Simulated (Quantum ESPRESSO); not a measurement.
# Angle-resolved view of monolayer T-CdI2

Wanted: the bands by layer, the work function or ionisation potential, and valence spectra of monolayer T-CdI2. Spin–orbit coupling is left out of the bands unless a step names it.

Method: DFT, PBEsol, plane waves, ultrasoft GBRV pseudopotentials, scalar-relativistic, in Quantum ESPRESSO 7.5.

## Step 1: Starting point

The structure is trigonal, space group P-3m1 (No. 164). The conventional cell has a = 4.289 Å, b = 4.289 Å, c = 21.847 Å, α = 90.00°, β = 90.00°, γ = 120.00°. I has 3 Cd at 3.01 Å nearest. Nearest to I lie 3 Cd at 3.01 Å. Nearest to I lie 3 Cd at 3.02 Å. Cd has 6 I at 3.02 Å nearest. Cd has 6 I at 3.01 Å nearest. Farther neighbours and most contacts between anions are not listed.

## Step 2: The crystal that the slab is cut from: self-consistent run

The crystal itself, as given and without relaxation, is the reference for what the surface changes.

The input, scf.in:

```
&control
  calculation = 'scf'
  prefix = 'pes'
  outdir = './tmp'
  pseudo_dir = './pp'
  tprnfor = .true.
  tstress = .true.
/
&system
  ibrav = 0
  nat = 9
  ntyp = 2
  ecutwfc = 40.0
  ecutrho = 200.0
  occupations = 'smearing'
  nbnd = 57
  smearing = 'fd'
  degauss = 0.00147
/
&electrons
  conv_thr = 5.4e-08
  mixing_beta = 0.5
  electron_maxstep = 120
/
ATOMIC_SPECIES
I 126.9045 i_pbesol_v1.uspp.F.UPF
Cd 112.4140 cd_pbesol_v1.uspp.F.UPF
CELL_PARAMETERS angstrom
 4.288703176 0.000000000 0.000000000
 -2.144351588 3.714125899 0.000000000
 0.000000000 0.000000000 21.846846290
ATOMIC_POSITIONS crystal
I 0.000000000 0.000000000 0.745604680
I 0.000000000 0.000000000 0.254395320
I 0.666666667 0.333333333 0.588304260
I 0.666666667 0.333333333 0.921133200
I 0.333333333 0.666666667 0.411695740
I 0.333333333 0.666666667 0.078866800
Cd 0.000000000 0.000000000 0.000000000
Cd 0.333333333 0.666666667 0.666879760
Cd 0.666666667 0.333333333 0.333120240
K_POINTS automatic
6 6 2 0 0 0
```

Run with:

```console
$ OMP_NUM_THREADS=1 mpirun -n 4 pw.x -nk 4 -in scf.in > scf.out
```

The program printed:

```text
Program PWSCF v.7.5 starts

     This program is part of the open-source Quantum ESPRESSO suite
     for quantum simulation of materials; please cite
         "P. Giannozzi et al., J. Phys.:Condens. Matter 21 395502 (2009);
         "P. Giannozzi et al., J. Phys.:Condens. Matter 29 465901 (2017);
         "P. Giannozzi et al., J. Chem. Phys. 152 154105 (2020);
          URL
     in publications or presentations arising from this work. More details at

     Parallel version (MPI & OpenMP), running on       4 processor cores
     Number of MPI processes:                 4
     Threads/MPI process:                     1

     MPI processes distributed on     1 nodes
     134454 MiB available memory on the printing compute node when the environment starts

     Current dimensions of program PWSCF are:
     Max number of different atomic species (ntypx) = 10
     Max number of k-points (npk) =  40000
     Max angular momentum in pseudopotentials (lmaxx) =  4
     Message from routine setup:
     using ibrav=0 with symmetry is DISCOURAGED, use correct ibrav instead

     K-points division:     npool     =       4
     Subspace diagonalization in iterative solution of the eigenvalue problem:
     a serial algorithm will be used

     G-vector sticks info
     --------------------
     sticks:   dense  smooth     PW     G-vecs:    dense   smooth      PW
     Sum         913     733    211               112157    80459   12755

     Using Slab Decomposition

     bravais-lattice index     =            0
     lattice parameter (alat)  =       8.1045  a.u.
     unit-cell volume          =    2348.3778 (a.u.)^3
     number of atoms/cell      =            9
     number of atomic types    =            2
     number of electrons       =        78.00
     number of Kohn-Sham states=           57
     kinetic-energy cutoff     =      40.0000  Ry
     charge density cutoff     =     200.0000  Ry
     scf convergence threshold =      5.4E-08
     mixing beta               =       0.5000
     number of iterations used =            8  plain     mixing
     Exchange-correlation= SLA  PW   PSX  PSC
                           (   1   4  10   8   0   0   0)

     celldm(1)=   8.104474  celldm(2)=   0.000000  celldm(3)=   0.000000
     celldm(4)=   0.000000  celldm(5)=   0.000000  celldm(6)=   0.000000

     crystal axes: (cart. coord. in units of alat)
               a(1) = (   1.000000   0.000000   0.000000 )
               a(2) = (  -0.500000   0.866025   0.000000 )
               a(3) = (   0.000000   0.000000   5.094045 )

     reciprocal axes: (cart. coord. in units 2 pi/alat)
               b(1) = (  1.000000  0.577350 -0.000000 )
               b(2) = (  0.000000  1.154701  0.000000 )
               b(3) = (  0.000000 -0.000000  0.196308 )

     PseudoPot. # 1 for I  read from file:
     ./pp/i_pbesol_v1.uspp.F.UPF
     Pseudo is Ultrasoft + core correction, Zval =  7.0
     Generated by new atomic code, or converted to UPF format
     Using radial grid of  893 points,  6 beta functions with:
                l(1) =   0
                l(2) =   0
                l(3) =   1
                l(4) =   1
                l(5) =   2
                l(6) =   2
     Q(r) pseudized with  8 coefficients,  rinner =    1.500   1.500   1.500
                                                       1.500   1.500

     PseudoPot. # 2 for Cd read from file:
     ./pp/cd_pbesol_v1.uspp.F.UPF
     Pseudo is Ultrasoft + core correction, Zval = 12.0
     Generated by new atomic code, or converted to UPF format
     Using radial grid of  889 points,  6 beta functions with:
                l(1) =   0
                l(2) =   0
                l(3) =   1
                l(4) =   1
                l(5) =   2
                l(6) =   2
     Q(r) pseudized with  6 coefficients,  rinner =    1.000   1.000   1.000
                                                       1.000   1.000

     atomic species   valence    mass     pseudopotential
     I                 7.00   126.90450     I ( 1.00)
     Cd               12.00   112.41400     Cd( 1.00)

     12 Sym. Ops., with inversion, found

   Cartesian axes

     site n.     atom                  positions (alat units)
         1        I      tau(   1) = (   0.0000000   0.0000000   3.7981437  )
         2        I      tau(   2) = (   0.0000000   0.0000000   1.2959012  )
         3        I      tau(   3) = (   0.5000000   0.2886751   2.9968483  )
         4        I      tau(   4) = (   0.5000000   0.2886751   4.6922938  )
         5        I      tau(   5) = (  -0.0000000   0.5773503   2.0971966  )
         6        I      tau(   6) = (  -0.0000000   0.5773503   0.4017510  )
         7        Cd     tau(   7) = (   0.0000000   0.0000000   0.0000000  )
         8        Cd     tau(   8) = (  -0.0000000   0.5773503   3.3971154  )
         9        Cd     tau(   9) = (   0.5000000   0.2886751   1.6969294  )

     number of k points=    14  Fermi-Dirac smearing, width (Ry)=  0.0015
                       cart. coord. in units 2pi/alat
        k(    1) = (   0.0000000   0.0000000   0.0000000), wk =   0.0277778
        k(    2) = (   0.0000000   0.0000000  -0.0981538), wk =   0.0277778
        k(    3) = (   0.0000000   0.1924501   0.0000000), wk =   0.1666667
        k(    4) = (   0.0000000   0.1924501  -0.0981538), wk =   0.1666667
        k(    5) = (   0.0000000   0.3849002   0.0000000), wk =   0.1666667
        k(    6) = (   0.0000000   0.3849002  -0.0981538), wk =   0.1666667
        k(    7) = (   0.0000000  -0.5773503   0.0000000), wk =   0.0833333
        k(    8) = (   0.0000000  -0.5773503  -0.0981538), wk =   0.0833333
        k(    9) = (   0.1666667   0.2886751   0.0000000), wk =   0.1666667
        k(   10) = (   0.1666667   0.2886751  -0.0981538), wk =   0.1666667
        k(   11) = (   0.1666667   0.4811252   0.0000000), wk =   0.3333333
        k(   12) = (   0.1666667   0.4811252  -0.0981538), wk =   0.3333333
        k(   13) = (   0.3333333   0.5773503   0.0000000), wk =   0.0555556
        k(   14) = (   0.3333333   0.5773503  -0.0981538), wk =   0.0555556

     Dense  grid:   112157 G-vectors     FFT dimensions: (  40,  40, 192)

     Smooth grid:    80459 G-vectors     FFT dimensions: (  36,  36, 180)

     Estimated max dynamical RAM per process >     228.91 MB

     Estimated total dynamical RAM >     833.49 MB

     Check: negative core charge=   -0.000002

     Initial potential from superposition of free atoms

     starting charge      76.4993, renormalised to      78.0000

     negative rho (up, down):  6.280E-02 0.000E+00
[...]
estimated scf accuracy    <       0.00830249 Ry

     iteration #  3     ecut=    40.00 Ry     beta= 0.50
     Davidson diagonalization with overlap
     ethr =  1.06E-05,  avg # of iterations =  4.6

     negative rho (up, down):  6.289E-02 0.000E+00

     total cpu time spent up to now is       19.2 secs

     total energy              =    -734.58806755 Ry
     estimated scf accuracy    <       0.00177682 Ry

     iteration #  4     ecut=    40.00 Ry     beta= 0.50
     Davidson diagonalization with overlap
     ethr =  2.28E-06,  avg # of iterations =  4.9

     negative rho (up, down):  6.289E-02 0.000E+00

     total cpu time spent up to now is       23.1 secs

     total energy              =    -734.58820464 Ry
     estimated scf accuracy    <       0.00027892 Ry

     iteration #  5     ecut=    40.00 Ry     beta= 0.50
     Davidson diagonalization with overlap
     ethr =  3.58E-07,  avg # of iterations =  3.5

     negative rho (up, down):  6.291E-02 0.000E+00

     total cpu time spent up to now is       26.8 secs

     total energy              =    -734.58827636 Ry
     estimated scf accuracy    <       0.00004763 Ry

     iteration #  6     ecut=    40.00 Ry     beta= 0.50
     Davidson diagonalization with overlap
     ethr =  6.11E-08,  avg # of iterations =  3.7

     negative rho (up, down):  6.295E-02 0.000E+00

     total cpu time spent up to now is       30.6 secs

     total energy              =    -734.58828823 Ry
     estimated scf accuracy    <       0.00000520 Ry

     iteration #  7     ecut=    40.00 Ry     beta= 0.50
     Davidson diagonalization with overlap
     ethr =  6.67E-09,  avg # of iterations =  4.1

     negative rho (up, down):  6.297E-02 0.000E+00

     total cpu time spent up to now is       34.7 secs

     total energy              =    -734.58828981 Ry
     estimated scf accuracy    <       0.00000133 Ry

     iteration #  8     ecut=    40.00 Ry     beta= 0.50
     Davidson diagonalization with overlap
     ethr =  1.71E-09,  avg # of iterations =  2.3

     negative rho (up, down):  6.297E-02 0.000E+00

     total cpu time spent up to now is       39.1 secs

     total energy              =    -734.58829025 Ry
     estimated scf accuracy    <       0.00000007 Ry

     iteration #  9     ecut=    40.00 Ry     beta= 0.50
     Davidson diagonalization with overlap
     ethr =  8.35E-11,  avg # of iterations =  4.8

     negative rho (up, down):  6.297E-02 0.000E+00

     total cpu time spent up to now is       44.7 secs

     End of self-consistent calculation

          k = 0.0000 0.0000 0.0000 ( 10037 PWs)   bands (ev):

    -8.8585  -8.8037  -8.7973  -8.3579  -8.3572  -8.2822  -4.3412  -4.3412
    -4.3410  -4.3410  -4.3366  -4.3366  -4.2274  -4.2233  -4.2210  -4.1517
    -4.1517  -4.1517  -4.1517  -4.1492  -4.1492  -0.3981  -0.0898  -0.0843
     2.0441   2.0530   2.7550   2.7550   2.7600   2.7600   2.7964   2.8095
     2.8095   3.0256   3.0256   3.0777   3.0777   3.0819   3.0819   5.4449
     6.1509   6.1522   7.4531   7.4781   7.4801   9.2392   9.2392   9.2933
     9.2933   9.2978   9.2978  10.8068  10.8342  10.9059  11.2721  11.3125
    11.8224

          k = 0.0000 0.0000-0.0982 ( 10068 PWs)   bands (ev):

    -8.8435  -8.8383  -8.7764  -8.3873  -8.3075  -8.3038  -4.3412  -4.3412
    -4.3410  -4.3410  -4.3367  -4.3367  -4.2265  -4.2249  -4.2204  -4.1517
    -4.1517  -4.1517  -4.1517  -4.1492  -4.1492  -0.3087  -0.3047   0.0539
     1.7967   2.5315   2.5392   2.7436   2.7436   2.7888   2.7888   2.7908
     2.7908   3.0458   3.0458   3.0464   3.0464   3.0945   3.0945   5.6981
     5.6986   6.3689   7.4581   7.4720   7.4782   9.2495   9.2495   9.2667
     9.2667   9.3142   9.3142  10.7957  10.8791  10.8895  11.1241  11.6139
    11.6232

          k = 0.0000 0.1925 0.0000 (  9996 PWs)   bands (ev):

    -8.7370  -8.6866  -8.6807  -8.3236  -8.3226  -8.2580  -4.3236  -4.3234
    -4.3192  -4.2903  -4.2883  -4.2826  -4.2019  -4.1991  -4.1968  -4.1579
[...]
11.3727

          k = 0.0000 0.1925-0.0982 (  9988 PWs)   bands (ev):

[...]
11.2627

          k = 0.0000 0.3849 0.0000 ( 10068 PWs)   bands (ev):

[...]
11.5535

          k = 0.0000 0.3849-0.0982 ( 10028 PWs)   bands (ev):

[...]
11.5708

          k = 0.0000-0.5774 0.0000 ( 10058 PWs)   bands (ev):

[...]
12.0109

          k = 0.0000-0.5774-0.0982 ( 10060 PWs)   bands (ev):

[...]
11.9220

          k = 0.1667 0.2887 0.0000 ( 10018 PWs)   bands (ev):

[...]
10.9818

          k = 0.1667 0.2887-0.0982 ( 10014 PWs)   bands (ev):

[...]
11.1553

          k = 0.1667 0.4811 0.0000 ( 10036 PWs)   bands (ev):

[...]
11.7123

          k = 0.1667 0.4811-0.0982 ( 10044 PWs)   bands (ev):

[...]
11.6398

          k = 0.3333 0.5774 0.0000 ( 10038 PWs)   bands (ev):

[...]
10.6527  10.6527  10.6534  10.8118  10.8118  10.8803  11.4556  11.4556
    11.4873

          k = 0.3333 0.5774-0.0982 ( 10032 PWs)   bands (ev):

    -8.2161  -8.2161  -8.2076  -8.2076  -8.2061  -8.2061  -4.1873  -4.1865
    -4.1864  -4.1864  -4.1835  -4.1835  -4.1260  -4.1260  -4.1240  -4.1159
    -4.1153  -4.1150  -4.1150  -4.1132  -4.1132  -0.5498  -0.5498  -0.5381
     0.7173   0.7173   0.7269   0.8452   0.8702   0.8702   1.1115   1.1115
     1.1144   2.3910   2.3910   2.4723   2.5476   2.6261   2.6261   6.1204
     6.1204   6.1223   8.7765   8.8271   8.8271   9.4168   9.4168   9.4478
    10.6223  10.6223  10.6297  10.9134  10.9134  11.0303  11.2255  11.2463
    11.2463

     the Fermi energy is     4.2349 ev

!    total energy              =    -734.58829029 Ry
     estimated scf accuracy    <          4.8E-09 Ry
     smearing contrib. (-TS)   =       0.00000000 Ry
     internal energy E=F+TS    =    -734.58829029 Ry

     The total energy is F=E-TS. E is the sum of the following terms:
     one-electron contribution =    -214.89330400 Ry
     hartree contribution      =     154.69571322 Ry
     xc contribution           =    -404.31508273 Ry
     ewald contribution        =    -270.07561679 Ry

     convergence has been achieved in   9 iterations

     negative rho (up, down):  6.297E-02 0.000E+00

     Forces acting on atoms (cartesian axes, Ry/au):

     atom    1 type  1   force =     0.00000000    0.00000000   -0.00688138
     atom    2 type  1   force =     0.00000000    0.00000000    0.00688138
     atom    3 type  1   force =     0.00000000   -0.00000000    0.00670426
     atom    4 type  1   force =     0.00000000   -0.00000000    0.00757684
     atom    5 type  1   force =    -0.00000000   -0.00000000   -0.00670426
     atom    6 type  1   force =    -0.00000000   -0.00000000   -0.00757684
     atom    7 type  2   force =     0.00000000    0.00000000    0.00000000
     atom    8 type  2   force =    -0.00000000    0.00000000    0.00031117
     atom    9 type  2   force =     0.00000000    0.00000000   -0.00031117

     Total force =     0.017309     Total SCF correction =     0.000057

     Computing stress (Cartesian axis) and pressure

     negative rho (up, down):  6.297E-02 0.000E+00
          total   stress  (Ry/bohr**3)                   (kbar)     P=      -12.68
  -0.00008875   0.00000000   0.00000000          -13.05        0.00        0.00
   0.00000000  -0.00008875   0.00000000            0.00      -13.05        0.00
   0.00000000   0.00000000  -0.00008107            0.00        0.00      -11.93

     XML data file, charge density, pseudopotentials, collected wavefunctions

     Called by init_run:

     Called by electrons:

     Called by c_bands:

     Called by *egterg:

     Called by h_psi:
                                        0.00s GPU  (     214 calls)

     General routines

     Parallel routines

=------------------------------------------------------------------------------=
   JOB DONE.
=------------------------------------------------------------------------------=
```

Elapsed: 49 s, on 4 MPI ranks of Intel Xeon 6975P-C (Granite Rapids), shared host.

Numbers from this step:

| Property | Result |
| --- | --- |
| free energy | -9994.5828 eV |
| Fermi energy | 4.235 eV |
| pressure | -1.268 GPa |
| gap on the k-mesh | 2.226 eV |

At this level the gap is 2.23 eV on the k-mesh of the self-consistent run, which can miss the band edges.

[end of part 1 of 7]

[Logs are printed without paths, hosts, clocks, repeated set-up lines and the standing remarks that a program may print on its own settings, such as how far it seeks lower states.]

[Hosts, paths, dates, database ids (printed as entryN), source tags and the programs' standing remarks are cut or masked in the printed files.]

[Maps of the electrostatic potential energy from the unnamed code leave out the sawtooth potential of an applied field or a dipole correction, so their vacuum need not be flat; work functions include it.]
